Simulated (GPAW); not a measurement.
# Cost against accuracy in the optics of PtSe2 (Sudovikovite), part 2 of 2

How far do the settings move the optical read-outs of PtSe2 (Sudovikovite)? The cell comes from an older database entry, whose edges can differ from later determinations, mostly by under a per cent.

GPAW 26.7.0; DFT, LDA, plane-wave PAW (GPAW data sets), scalar-relativistic, RPA, optical limit.

So far. Step 2 (Ground state): There are states at the Fermi level within the smearing, so the occupations stay smeared and the carriers get a Drude term. Step 5 (ALDA kernel): The conductivity's main peak above 1 eV goes from 2.62 to 2.60 eV, at about the same cost with the bands' step included (this step alone took 93 s, against 86 s). The two runs hold different numbers of directions, so their times don't compare closely.

The database entry behind the starting cell has ideal inner coordinates that were not refined, so it need not match the best structure at ambient conditions.

## 8. Coarser mesh, 12×12×6

The spectrum is a sum over the zone, so the mesh is the first thing to converge.

This step: DFT, LDA, plane-wave PAW (GPAW data sets), scalar-relativistic, bands at fixed density (GPAW 26.7.0).

nscf.py

```python
from ase.dft.bandgap import bandgap
from gpaw import GPAW, FermiDirac

calc = GPAW('gs.gpw').fixed_density(kpts={'size': (12, 12, 6), 'gamma': True}, nbands=51, convergence={'bands': 45},
                                    occupations=FermiDirac(0.05), txt='nscf.txt')
print('gap (eV)', bandgap(calc, output=None)[0])
print('direct gap (eV)', bandgap(calc, direct=True, output=None)[0])
print('top band over the Fermi level (eV)', min(calc.get_eigenvalues(kpt=k)[44] for k in range(len(calc.get_ibz_k_points()))) - calc.get_fermi_level())
calc.write('full.gpw', mode='all')
```

Launch:

```sh
$ OMP_NUM_THREADS=1 python nscf.py
```

Numbers of over 12 decimals in the logs are rounded to 6 here.

The log of the run:

```text
Diagonalizing LCAO Hamiltonian
Converting LCAO to pw mode
convergence criteria:
- Maximum integral of absolute [eigenst]ate change: 4e-08 eV^2 / valence electron
maximum number of iterations: 150

SCF iterations
|iter     |      energy | eigst |  dens |
|iter:   1||             | +3.43 |       |
|iter:   2||             | +2.11 |       |
|iter:   3||             | +1.11 |       |
[...]
|iter:  12||             | -6.58 |       |
|iter:  13||             | -7.12 |       |
|iter:  14||             | -7.64c|       |
SCF steps: 14
  __  _  _
 | _ |_)|_||  |
 |__||  | ||/\| - 26.7.0

Versions:
  Python: 3.12.14
  ASE:    3.29.0
  Numpy:  2.5.5
  Scipy:  1.18.1
  Libxc:  7.0.0

Input parameters:
  mode=PW(ecut=450.000000),
  convergence={'bands': 45},
  gpts=array([20, 20, 25]),
  kpts=MonkhorstPack(size=(12, 12, 6), gamma=True),
  maxiter=150,
  nbands=51,
  occupations=Occupations(name='fermi-dirac', width=0.05, fixmagmom=False),
  parallel={},
  xc=XC(name='LDA')

--- standard output ---
gap (eV) 0.0
direct gap (eV) 0.0
top band over the Fermi level (eV) 28.062069
```

Elapsed: 2.2 min, on 1 thread of Arm Neoverse V1, shared host; peak memory 0.28 GiB.

## 9. Dielectric function on the coarser mesh, 12×12×6

This step: DFT, LDA, plane-wave PAW (GPAW data sets), scalar-relativistic, RPA, optical limit (GPAW 26.7.0).

df.py

```python
from gpaw.response.df import DielectricFunction

df = DielectricFunction('full.gpw', frequencies={'type': 'nonlinear', 'domega0': 0.03, 'omega2': 8},
                        ecut=50,
                        eta=0.1,
                        nbands=45,
                        rate=0.2,
                        txt='df.txt')
for direction in ['x']:
    df.get_dielectric_function(xc='RPA', direction=direction, filename=f'df_{direction}.csv')
```

Launch:

```sh
$ OMP_NUM_THREADS=1 python df.py
```

The log of the run:

```text
Using integrator: PointIntegrator
NonLinearFrequencyDescriptor(from 0.000 to 88.070 eV, 529 points)
Nonperiodic BCs:  [False False False]
Using integrator: PointIntegrator
NonLinearFrequencyDescriptor(from 0.000 to 88.070 eV, 529 points)
Nonperiodic BCs:  [False False False]
Using integrator: PointIntegrator

Calculating chi0 body with:
    Ground state adapter containing:
    Number of spins: 1
    Number of kpoints: 864
    Number of irreducible kpoints: 100
    Number of completely occupied states: 13
    Number of partially occupied states: 16

[...]
Integral kind: spectral function wings

Calculating drude chi0 with:
    Number of frequency points:529
    Plasma frequency decay rate: 0.2 eV

    Ground state adapter containing:
    Number of spins: 1
    Number of kpoints: 864
    Number of irreducible kpoints: 100
    Number of completely occupied states: 13
    Number of partially occupied states: 16

Symmetries of q_c:
    Direct symmetries (Uq -> q): 12
    Indirect symmetries (TUq -> q): 0
In total 12 allowed symmetries.

100 groups of equivalent kpoints. 88.425926% reduction.

Integral kind: intraband
Plasma frequency:
[[2.43+0.j 0.  +0.j 0.  +0.j]
 [0.  -0.j 2.43+0.j 0.  +0.j]
 [0.  +0.j 0.  +0.j 2.85-0.j]]
```

It took 23 s on 1 thread; peak memory 0.3 GiB.

The sum runs over mesh points 0.21 Å⁻¹ apart with no interpolation, so peaks are partly noise of the mesh, and the Drude plasma energy, a sum over the Fermi surface, isn't converged.

The Im ε has structure finer than the step of the table below, so its rows give means over 0.5 eV, whole bins alone (the curve runs from 0.619 to 15.0 eV). Peaks (eV: height): base run 1.18: 39.0; dielectric function on the coarser mesh, 12×12×6 1.11: 37.8, 2.24: 25.4.

The runs together. Im ε against photon energy; means over each step:

```
photon energy (eV)  base run  dielectric function on the coarser mesh, 12×12×6
               1.0      31.3                                              30.0
               1.5      28.7                                              30.1
               2.0      22.3                                              21.3
               2.5      20.9                                              20.9
               3.0      15.0                                              14.8
               3.5      9.40                                              9.93
               4.0      6.38                                              6.14
               4.5      5.24                                              5.28
               5.0      5.19                                              5.34
               5.5      5.81                                              5.62
               6.0      6.40                                              6.32
               6.5      6.74                                              7.02
               7.0      6.90                                              6.66
               7.5      6.05                                              6.18
               8.0      4.64                                              4.60
               8.5      3.39                                              3.38
               9.0      2.34                                              2.35
               9.5      2.03                                              1.96
              10.0      2.26                                              2.30
              10.5      2.60                                              2.59
              11.0      2.69                                              2.66
              11.5      2.83                                              2.87
              12.0      2.80                                              2.79
              12.5      2.45                                              2.46
              13.0      2.03                                              1.97
              13.5      1.64                                              1.72
              14.0      1.48                                              1.42
              14.5      1.39                                              1.40
```

## 10. Results

```yaml
main_peak_of_the_optical_conductivity_above_1_ev_first_axis: 2.62 eV
```

The conductivity's main peak above 1 eV changes by under 1 % in “ALDA kernel”. The carriers' damping of 0.2 eV is typed, not computed; it shapes the response at the lowest energies. The run has no spin polarisation; magnetic order or correlation, untested here, could change the spectrum. Spin-orbit coupling is left out although heavy atoms are present. The sum runs over mesh points, so small or evenly spaced maxima can still be ripples of the mesh. In this version of GPAW the matrix elements of the optical limit are incomplete, which can lower ε − 1 by up to a tenth where first-row anions or d states rule, and shift it by more in d metals. GPAW's carrier term has the form −ωp²/(ω + i·rate)², which damps like twice the rate and fails at low energy, so the curves leave the lowest energies out.

[Machine, clock and banner lines and Python warnings are left out of the logs.]

[Logs are printed without paths, hosts, clocks, repeated set-up lines and the standing remarks that a program may print on its own settings, such as how far it seeks lower states.]

[Hosts, paths, dates, database ids (printed as entryN), source tags and the programs' standing remarks are cut or masked in the printed files.]
